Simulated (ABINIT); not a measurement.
# LiHF2: electron–phonon self-energy of the band edges in ABINIT

Wanted: Fan–Migdal and Debye–Waller terms at the band edges of LiHF2, and their convergence with the wavevector mesh.

Main program and level: ABINIT 10.8.3; DFT LDA, scalar-relativistic, plane waves, PseudoDojo norm-conserving pseudopotentials.

## Step 1: Starting point

Symmetry: R-3m, No. 166, trigonal system. The conventional cell has a = 2.934 Å, b = 2.934 Å, c = 13.100 Å, α = 90.00°, β = 90.00°, γ = 120.00°. Nearest to Li lie 6 F at 1.99 Å. H has 2 F at 1.14 Å nearest. Nearest to F lie 1 H at 1.14 Å and 3 Li at 1.99 Å. Farther neighbours and most contacts between anions are not listed.

## Step 2: Relaxation

Band edges move by tens of meV for each per cent of volume, so cell and ions are relaxed before anything is read from the bands.

The input, relax.abi:

```
# relaxation
ionmov 2
optcell 2
ecutsm 0.5
dilatmx 1.08
ntime 40
tolmxf 2.0d-06
tolvrs 1.0d-14
prtwf 0
prtden 0
chksymtnons 0

# basis, mesh and filling
ecut 42.0
ngkpt 6 6 6
nshiftk 1
shiftk 0.0 0.0 0.0
istwfk *1
occopt 1
nband 9
nstep 100
diemac 9.0
prtebands 0
prtgsr 0

# cell and atoms
acell 3*1.0 Angstrom
rprim 
    1.46698359 0.84696337 4.36668872
    -1.46698359 0.84696337 4.36668872
    0.0 -1.69392674 4.36668872
ntypat 3
znucl 3 1 9
natom 4
typat 1 2 3 3
xred 
    0.0 0.0 0.0
    0.5 0.5 0.5
    0.41330188 0.41330188 0.41330188
    0.58669812 0.58669812 0.58669812
pp_dirpath "./pseudo"
pseudos "Li.upf, H.upf, F.upf"
```

Command:

```sh
> OMP_NUM_THREADS=1 mpirun -n 8 abinit relax.abi > relax.log
```

Numbers of over 12 decimals in the logs are rounded to 6 here.

Output:

```text
- input  file    -> relax.abi
- output file    -> relax.abo
- root for input  files -> relaxi
- root for output files -> relaxo

 Symmetries : space group R-3 m (#166); Bravais hR (rhombohedral)
================================================================================
 Values of the parameters that define the memory need of the present run
     intxc =       0    ionmov =       2      iscf =       7    lmnmax =       5
[...]
xangst     -3.5071780041E-19 -3.1163447496E-19 -6.4686942455E-20
[...]
xcart     -6.6276059025E-19 -5.8890380907E-19 -1.2224060516E-19
[...]
xred     -1.8914589516E-19  5.4286901087E-20  1.1989622147E-19
[...]
4.1255122328E-01  4.1255122328E-01  4.1255122328E-01
                       5.8744877672E-01  5.8744877672E-01  5.8744877672E-01
            znucl        3.00000    1.00000    9.00000

================================================================================
[key lines of the parts left out:]
pressure_GPa:   1.5859E-05
Total energy (etotal) [Ha]= -5.70257871826068E+01
```

Run time: 95 s. Hardware: 8 MPI ranks of Arm Neoverse V2, shared host; peak memory 0.12 GiB; 13 min of CPU time.

Relaxation path:

```csv
step,energy less that of the first step (eV),largest force (eV/Å),volume (Å³)
1,0.0000,0.1414,32.55
2,-0.0035,0.1495,32.32
3,-0.0122,0.0657,31.13
4,-0.0124,0.0176,31.16
5,-0.0125,0.0234,31.15
6,-0.0125,0.0271,31.14
7,-0.0126,0.0229,31.11
8,-0.0126,0.0094,31.09
9,-0.0126,0.0008,31.08
10,-0.0126,0.0000,31.09
11,-0.0126,0.0000,31.09
```

```csv
"conventional cell, symmetrised",before,after,change
a (Å),2.934,2.881,-1.8 %
b (Å),2.934,2.881,-1.8 %
c (Å),13.100,12.970,-1.0 %
volume (Å³/atom),8.14,7.77,-4.5 %
```

Final coordinates:

```xyz
4
Lattice="1.4407 0.8318 4.3232 -1.4407 0.8318 4.3232 0.0000 -1.6636 4.3232" Properties=species:S:1:pos:R:3 pbc="T T T"
Li    0.0000    0.0000    0.0000
H     0.0000    0.0000    6.4848
F     0.0000    0.0000    5.3506
F     0.0000    0.0000    7.6190
```

This step gave:

| Property | Result |
| --- | --- |
| free energy | -1551.7507 eV |
| volume per atom | 7.771 Å³ |
| pressure | 1.59e-5 GPa |

The cell shrank by 4.5 % in volume. From the first step to the last the energy fell by 0.013 eV, and the largest move was 0.010 Å (F3 and 1 other atom alike).

## Step 3: Ground state

The ground state, with its potential written out for the Sternheimer part of the self-energy.

The input, gs.abi:

```
# ground state
tolvrs 1.0d-16
prtden 1
prtwf 1

# basis, mesh and filling
ecut 42.0
ngkpt 6 6 6
nshiftk 1
shiftk 0.0 0.0 0.0
istwfk *1
occopt 1
nband 9
nstep 100
diemac 9.0
prtebands 0
prtgsr 0

# cell and atoms
acell 3*1.0 Angstrom
rprim 
    1.440717134 0.8317984251 4.323192247
    -1.440717134 0.8317984251 4.323192247
    0.0 -1.66359685 4.323192247
ntypat 3
znucl 3 1 9
natom 4
typat 1 2 3 3
xred 
    0.0 0.0 0.0
    0.5 0.5 0.5
    0.4125512233 0.4125512233 0.4125512233
    0.5874487767 0.5874487767 0.5874487767
pp_dirpath "./pseudo"
pseudos "Li.upf, H.upf, F.upf"

prtpot 1
```

Command:

```sh
> OMP_NUM_THREADS=1 mpirun -n 8 abinit gs.abi > gs.log
```

Output:

```text
- input  file    -> gs.abi
- output file    -> gs.abo
- root for input  files -> gsi
- root for output files -> gso

 Symmetries : space group R-3 m (#166); Bravais hR (rhombohedral)
================================================================================
 Values of the parameters that define the memory need of the present run
     intxc =       0    ionmov =       0      iscf =       7    lmnmax =       5
     lnmax =       5     mgfft =      54  mpssoang =       3    mqgrid =    3001
[...]
0.02778    0.00463
           xangst      0.0000000000E+00  0.0000000000E+00  0.0000000000E+00
[...]
xcart      0.0000000000E+00  0.0000000000E+00  0.0000000000E+00
[...]
xred      0.0000000000E+00  0.0000000000E+00  0.0000000000E+00
[...]
4.1255122330E-01  4.1255122330E-01  4.1255122330E-01
                       5.8744877670E-01  5.8744877670E-01  5.8744877670E-01
            znucl        3.00000    1.00000    9.00000

================================================================================
[key lines of the parts left out:]
pressure_GPa:  -1.7523E-02
```

It took 10 s on 8 MPI ranks; peak memory 0.1 GiB; 79 s of CPU time.

Numbers from this step:

* free energy: -1551.7508 eV
* pressure: -0.01752 GPa

The run ends at a pressure of -0.02 GPa.

## Step 4: Phonons and first-order potentials

Phonons and first-order potentials on the 3×3×3 mesh, with the field response for the long-range dipole terms.

The input, dfpt.abi:

```
ndtset 7

# common to the responses
getwfk_filepath "gso_WFK"
nqpt 1
kptopt 3
rfphon 1
rfatpol 1 4
rfdir 1 1 1
tolvrs 1.0d-08
prtpot 1
prtwf 0
prepgkk 0

# d/dk
qpt1 0.0 0.0 0.0
kptopt1 2
rfphon1 0
rfelfd1 2
iscf1 -3
tolvrs1 0.0
tolwfr1 1.0d-18
prtwf1 1
prtpot1 0

# zone centre: displacements and field
qpt2 0.0 0.0 0.0
kptopt2 2
rfelfd2 3
getddk2 1

# the other wavevectors
qpt3 0.3333333333 0.0 0.0
qpt4 0.3333333333 0.3333333333 0.0
qpt5 -0.3333333333 0.3333333333 0.0
qpt6 0.3333333333 0.3333333333 0.3333333333
qpt7 -0.3333333333 0.3333333333 0.3333333333
getwfq_filepath3 "gso_WFK"
getwfq_filepath4 "gso_WFK"
getwfq_filepath5 "gso_WFK"
getwfq_filepath6 "gso_WFK"
getwfq_filepath7 "gso_WFK"

# basis, mesh and filling
ecut 42.0
ngkpt 6 6 6
nshiftk 1
shiftk 0.0 0.0 0.0
istwfk *1
occopt 1
nband 9
nstep 100
diemac 9.0
prtebands 0
prtgsr 0

# cell and atoms
acell 3*1.0 Angstrom
rprim 
    1.440717134 0.8317984251 4.323192247
    -1.440717134 0.8317984251 4.323192247
    0.0 -1.66359685 4.323192247
ntypat 3
znucl 3 1 9
natom 4
typat 1 2 3 3
xred 
    0.0 0.0 0.0
    0.5 0.5 0.5
    0.4125512233 0.4125512233 0.4125512233
    0.5874487767 0.5874487767 0.5874487767
pp_dirpath "./pseudo"
pseudos "Li.upf, H.upf, F.upf"
```

Command:

```sh
> OMP_NUM_THREADS=1 mpirun -n 8 abinit dfpt.abi > dfpt.log
```

Output:

```text
- input  file    -> dfpt.abi
- output file    -> dfpt.abo
- root for input  files -> dfpti
- root for output files -> dfpto

 DATASET    1 : space group R-3 m (#166); Bravais hR (rhombohedral)
================================================================================
 Values of the parameters that define the memory need for DATASET  1 (RF).
     intxc =       0      iscf =      -3    lmnmax =       5     lnmax =       5
     mgfft =      54  mpssoang =       3    mqgrid =    3001     natom =       4
[...]
[...]
                       outvars : Printing only first  50 k-points.
           xangst      0.0000000000E+00  0.0000000000E+00  0.0000000000E+00
[...]
xcart      0.0000000000E+00  0.0000000000E+00  0.0000000000E+00
[...]
xred      0.0000000000E+00  0.0000000000E+00  0.0000000000E+00
[...]
4.1255122330E-01  4.1255122330E-01  4.1255122330E-01
                       5.8744877670E-01  5.8744877670E-01  5.8744877670E-01
            znucl        3.00000    1.00000    9.00000

================================================================================
```

Run time: 21 min. Hardware: 8 MPI ranks; peak memory 0.18 GiB.

ε∞:

```
1.90 0.00 0.00
0.00 1.90 0.00
0.00 0.00 2.17
```

The principal values of the ε∞ are 1.90, 1.90 and 2.17.

## Step 5: Bands for the sum, k-mesh 3×3×3

The sum over wavevectors needs wavefunctions at k + q, with a few empty bands.

The input, nscf3_19.abi:

```
# bands on the mesh of the sum
iscf -2
getden_filepath "gso_DEN"
tolwfr 1.0d-16
nbdbuf 4
prtwf 1

# basis, mesh and filling
ecut 42.0
ngkpt 3 3 3
nshiftk 1
shiftk 0.0 0.0 0.0
istwfk *1
occopt 1
nband 23
nstep 100
diemac 9.0
prtebands 0
prtgsr 0

# cell and atoms
acell 3*1.0 Angstrom
rprim 
    1.440717134 0.8317984251 4.323192247
    -1.440717134 0.8317984251 4.323192247
    0.0 -1.66359685 4.323192247
ntypat 3
znucl 3 1 9
natom 4
typat 1 2 3 3
xred 
    0.0 0.0 0.0
    0.5 0.5 0.5
    0.4125512233 0.4125512233 0.4125512233
    0.5874487767 0.5874487767 0.5874487767
pp_dirpath "./pseudo"
pseudos "Li.upf, H.upf, F.upf"
```

Command:

```sh
> OMP_NUM_THREADS=1 mpirun -n 8 abinit nscf3_19.abi > nscf3_19.log
```

Output:

```text
- input  file    -> nscf3_19.abi
- output file    -> nscf3_19.abo
- root for input  files -> nscf3_19i
- root for output files -> nscf3_19o

 Symmetries : space group R-3 m (#166); Bravais hR (rhombohedral)
================================================================================
 Values of the parameters that define the memory need of the present run
     intxc =       0    ionmov =       0      iscf =      -2    lmnmax =       5
     lnmax =       5     mgfft =      54  mpssoang =       3    mqgrid =    3001
[...]
wtk        0.03704    0.22222    0.22222    0.22222    0.07407    0.22222
           xangst      0.0000000000E+00  0.0000000000E+00  0.0000000000E+00
[...]
xcart      0.0000000000E+00  0.0000000000E+00  0.0000000000E+00
[...]
xred      0.0000000000E+00  0.0000000000E+00  0.0000000000E+00
[...]
4.1255122330E-01  4.1255122330E-01  4.1255122330E-01
                       5.8744877670E-01  5.8744877670E-01  5.8744877670E-01
            znucl        3.00000    1.00000    9.00000

================================================================================
```

Run time: 3.6 s. Hardware: 8 MPI ranks; peak memory 0.08 GiB.

Numbers from this step:

| Item | Value |
| --- | --- |
| gap on the mesh of this run | 8.338 eV |

## Step 6: The electron–phonon self-energy, k-mesh 3×3×3, fine mesh 3×3×3

The Fan–Migdal and Debye–Waller terms at the band edges. High empty bands enter by the Sternheimer equation, and the divergence of polar coupling at the zone centre is integrated analytically.

The input, eph_q3.abi:

```
# electron-phonon self-energy
optdriver 7
eph_task 4
getddb_filepath "merged_DDB"
getdvdb_filepath "merged_DVDB"
getwfk_filepath "nscf3_19o_WFK"
getpot_filepath "gso_POT"
ddb_ngqpt 3 3 3
eph_ngqpt_fine 3 3 3
eph_stern 1
eph_intmeth 1
zcut 0.01 eV
tmesh 0.0 100.0 9
gw_qprange 0
symsigma 1
eph_frohl_ntheta 12
nfreqsp 241
freqspmax 2.4 eV
prtphdos 0
mixprec 1
boxcutmin 1.1
tolwfr 1.0d-14

# basis, mesh and filling
ecut 42.0
ngkpt 3 3 3
nshiftk 1
shiftk 0.0 0.0 0.0
istwfk *1
occopt 1
nband 19
nstep 100
diemac 9.0
prtebands 0
prtgsr 0

# cell and atoms
acell 3*1.0 Angstrom
rprim 
    1.440717134 0.8317984251 4.323192247
    -1.440717134 0.8317984251 4.323192247
    0.0 -1.66359685 4.323192247
ntypat 3
znucl 3 1 9
natom 4
typat 1 2 3 3
xred 
    0.0 0.0 0.0
    0.5 0.5 0.5
    0.4125512233 0.4125512233 0.4125512233
    0.5874487767 0.5874487767 0.5874487767
pp_dirpath "./pseudo"
pseudos "Li.upf, H.upf, F.upf"
```

The input, mrgddb.in:

```
merged_DDB
merged
6
dfpto_DS2_DDB
dfpto_DS3_DDB
dfpto_DS4_DDB
dfpto_DS5_DDB
dfpto_DS6_DDB
dfpto_DS7_DDB
```

The input, mrgdv.in:

```
merged_DVDB
merged
30
dfpto_DS2_POT1
dfpto_DS2_POT4
dfpto_DS2_POT7
dfpto_DS3_POT1
dfpto_DS3_POT2
dfpto_DS3_POT4
dfpto_DS3_POT5
dfpto_DS3_POT7
dfpto_DS3_POT8
dfpto_DS4_POT1
dfpto_DS4_POT3
dfpto_DS4_POT4
dfpto_DS4_POT6
dfpto_DS4_POT7
dfpto_DS4_POT9
dfpto_DS5_POT1
dfpto_DS5_POT3
dfpto_DS5_POT4
dfpto_DS5_POT6
dfpto_DS5_POT7
dfpto_DS5_POT9
dfpto_DS6_POT1
dfpto_DS6_POT4
dfpto_DS6_POT7
dfpto_DS7_POT1
dfpto_DS7_POT2
dfpto_DS7_POT4
dfpto_DS7_POT5
dfpto_DS7_POT7
dfpto_DS7_POT8
```

Command:

```sh
> OMP_NUM_THREADS=1 mpirun -n 8 abinit eph_q3.abi > eph_q3.log
```

Output:

```text
- input  file    -> eph_q3.abi
- output file    -> eph_q3.abo
- root for input  files -> eph_q3i
- root for output files -> eph_q3o

 Symmetries : space group R-3 m (#166); Bravais hR (rhombohedral)
================================================================================
 Values of the parameters that define the memory need of the present run
     intxc =       0    ionmov =       0      iscf =       7    lmnmax =       5
     lnmax =       5     mgfft =      30  mpssoang =       3    mqgrid =    3001
[...]
typat      1  2  3  3
           xangst      0.0000000000E+00  0.0000000000E+00  0.0000000000E+00
[...]
xcart      0.0000000000E+00  0.0000000000E+00  0.0000000000E+00
[...]
xred      0.0000000000E+00  0.0000000000E+00  0.0000000000E+00
[...]
4.1255122330E-01  4.1255122330E-01  4.1255122330E-01
                       5.8744877670E-01  5.8744877670E-01  5.8744877670E-01
             zcut      3.67493222E-04 Hartree
            znucl        3.00000    1.00000    9.00000

================================================================================
```

It took 4.9 s on 8 MPI ranks; peak memory 0.1 GiB; 38 s of CPU time.

Bands 1 to 9 are filled; E_QP and Z are left blank where the level sits near a pole and the linearised equation fails. Self energy, by row:

```csv
T (K),k1,k2,k3,band,E_KS (eV),E_QP (eV),E_QP - E_KS (eV),Re Sigma(E_KS) (eV),Im Sigma(E_KS) (eV),Z,Fan-Migdal (eV),Debye-Waller (eV)
0,0.3333,0.3333,0.3333,8,-2.511,-,-,1.384,-0.033,-,-9.783,11.17
0,0.3333,0.3333,0.3333,9,-2.511,-,-,1.384,-0.033,-,-9.783,11.17
0,0.3333,0.3333,0.3333,10,6.492,-,-,-0.886,-0.015,-,-2.368,1.482
300,0.3333,0.3333,0.3333,8,-2.511,-,-,1.486,-0.052,-,-49.91,51.39
300,0.3333,0.3333,0.3333,9,-2.511,-,-,1.486,-0.052,-,-49.91,51.39
300,0.3333,0.3333,0.3333,10,6.492,-,-,-0.883,-0.017,-,-6.17,5.288
600,0.3333,0.3333,0.3333,8,-2.511,-,-,1.741,-0.098,-,-98.72,100.5
600,0.3333,0.3333,0.3333,9,-2.511,-,-,1.741,-0.098,-,-98.72,100.5
600,0.3333,0.3333,0.3333,10,6.492,-,-,-0.911,-0.024,-,-11.1,10.19
0,0,0,0,8,-2.694,-,-,1.076,-0.134,-,-9.903,10.98
0,0,0,0,9,-2.694,-,-,1.076,-0.134,-,-9.903,10.98
0,0,0,0,10,5.827,5.082,-0.745,-0.88,-0.001,0.847,-2.053,1.173
300,0,0,0,8,-2.694,-,-,1.083,-0.159,-,-49.45,50.53
300,0,0,0,9,-2.694,-,-,1.083,-0.159,-,-49.45,50.53
300,0,0,0,10,5.827,5.081,-0.746,-0.931,-0.002,0.802,-4.663,3.732
600,0,0,0,8,-2.694,-,-,1.066,-0.226,-,-97.7,98.77
600,0,0,0,9,-2.694,-,-,1.066,-0.226,-,-97.7,98.77
600,0,0,0,10,5.827,5.068,-0.759,-1.04,-0.002,0.73,-8.121,7.08
```

Non-adiabatic Allen-Heine-Cardona theory, fixed cell. Table of shift of the fundamental gap, on the mass shell by temperature:

```csv
temperature (K),"shift of the fundamental gap, on the mass shell (meV)"
0,-2264
100,-2277
200,-2330
300,-2417
400,-2525
500,-2648
600,-2781
700,-2923
800,-3071
```

## Step 7: The electron–phonon self-energy, k-mesh 6×6×6, fine mesh 6×6×6

A denser mesh for the sum, with the potentials interpolated from the coarse one.

eph_q6.abi, as its differences from eph_q3.abi of step 6:

```diff
@@ -5,6 +5,6 @@
 getdvdb_filepath "merged_DVDB"
-getwfk_filepath "nscf3_19o_WFK"
+getwfk_filepath "nscf6_19o_WFK"
 getpot_filepath "gso_POT"
 ddb_ngqpt 3 3 3
-eph_ngqpt_fine 3 3 3
+eph_ngqpt_fine 6 6 6
 eph_stern 1
@@ -25,3 +25,3 @@
 ecut 42.0
-ngkpt 3 3 3
+ngkpt 6 6 6
 nshiftk 1
```

Command:

```sh
> OMP_NUM_THREADS=1 mpirun -n 8 abinit eph_q6.abi > eph_q6.log
```

Output:

```text
- input  file    -> eph_q6.abi
- output file    -> eph_q6.abo
- root for input  files -> eph_q6i
- root for output files -> eph_q6o

 Symmetries : space group R-3 m (#166); Bravais hR (rhombohedral)
================================================================================
 Values of the parameters that define the memory need of the present run
     intxc =       0    ionmov =       0      iscf =       7    lmnmax =       5
     lnmax =       5     mgfft =      30  mpssoang =       3    mqgrid =    3001
[...]
typat      1  2  3  3
           xangst      0.0000000000E+00  0.0000000000E+00  0.0000000000E+00
[...]
xcart      0.0000000000E+00  0.0000000000E+00  0.0000000000E+00
[...]
xred      0.0000000000E+00  0.0000000000E+00  0.0000000000E+00
[...]
4.1255122330E-01  4.1255122330E-01  4.1255122330E-01
                       5.8744877670E-01  5.8744877670E-01  5.8744877670E-01
             zcut      3.67493222E-04 Hartree
            znucl        3.00000    1.00000    9.00000

================================================================================
```

The job ended after 9.7 s (8 MPI ranks; peak memory 0.13 GiB; 77 s of CPU time).

Bands 1 to 9 are filled; E_QP and Z are left blank where the level sits near a pole and the linearised equation fails. Self energy, by row:

```csv
T (K),k1,k2,k3,band,E_KS (eV),E_QP (eV),E_QP - E_KS (eV),Re Sigma(E_KS) (eV),Im Sigma(E_KS) (eV),Z,Fan-Migdal (eV),Debye-Waller (eV)
0,0.5,0.5,0.5,8,-2.472,-,-,1.08,-0.025,-,-9.78,10.86
0,0.5,0.5,0.5,9,-2.472,-,-,1.08,-0.025,-,-9.78,10.86
0,0.5,0.5,0.5,10,6.667,-,-,-0.714,-0.063,-,-2.079,1.365
300,0.5,0.5,0.5,8,-2.472,-,-,1.167,-0.049,-,-38.52,39.68
300,0.5,0.5,0.5,9,-2.472,-,-,1.167,-0.049,-,-38.52,39.68
300,0.5,0.5,0.5,10,6.667,-,-,-0.719,-0.085,-,-5.108,4.389
600,0.5,0.5,0.5,8,-2.472,-,-,1.344,-0.111,-,-75.65,76.99
600,0.5,0.5,0.5,9,-2.472,-,-,1.344,-0.111,-,-75.65,76.99
600,0.5,0.5,0.5,10,6.667,-,-,-0.768,-0.131,-,-9.209,8.442
0,0,0,0,8,-2.694,-,-,0.749,-0.452,-,-9.888,10.64
0,0,0,0,9,-2.694,-,-,0.749,-0.452,-,-9.888,10.64
0,0,0,0,10,5.827,5.323,-0.504,-0.628,-0.002,0.803,-1.796,1.168
300,0,0,0,8,-2.694,-,-,0.822,-0.503,-,-38.05,38.87
300,0,0,0,9,-2.694,-,-,0.822,-0.503,-,-38.05,38.87
300,0,0,0,10,5.827,5.306,-0.521,-0.683,-0.003,0.763,-3.842,3.158
600,0,0,0,8,-2.694,-,-,0.978,-0.687,-,-74.43,75.41
600,0,0,0,9,-2.694,-,-,0.978,-0.687,-,-74.43,75.41
600,0,0,0,10,5.827,5.275,-0.552,-0.812,-0.005,0.68,-6.741,5.929
```

Non-adiabatic Allen-Heine-Cardona theory, fixed cell. Shift of the fundamental gap, on the mass shell against temperature:

```csv
temperature (K),"shift of the fundamental gap, on the mass shell (meV)"
0,-1708
100,-1722
200,-1774
300,-1850
400,-1941
500,-2044
600,-2156
700,-2275
800,-2400
```

On the mass shell the zero-point shift moves by +556 meV from the mesh before. The band edge has moved to another point of the mesh, so part of the change comes from another state.

[end of part 1 of 3]

[Launcher and loader lines and one remark on files are left out of these logs.]

[Logs are printed without paths, hosts, clocks, repeated set-up lines and the standing remarks that a program may print on its own settings, such as how far it seeks lower states.]

[Hosts, paths, dates, database ids (printed as entryN), source tags and the programs' standing remarks are cut or masked in the printed files.]
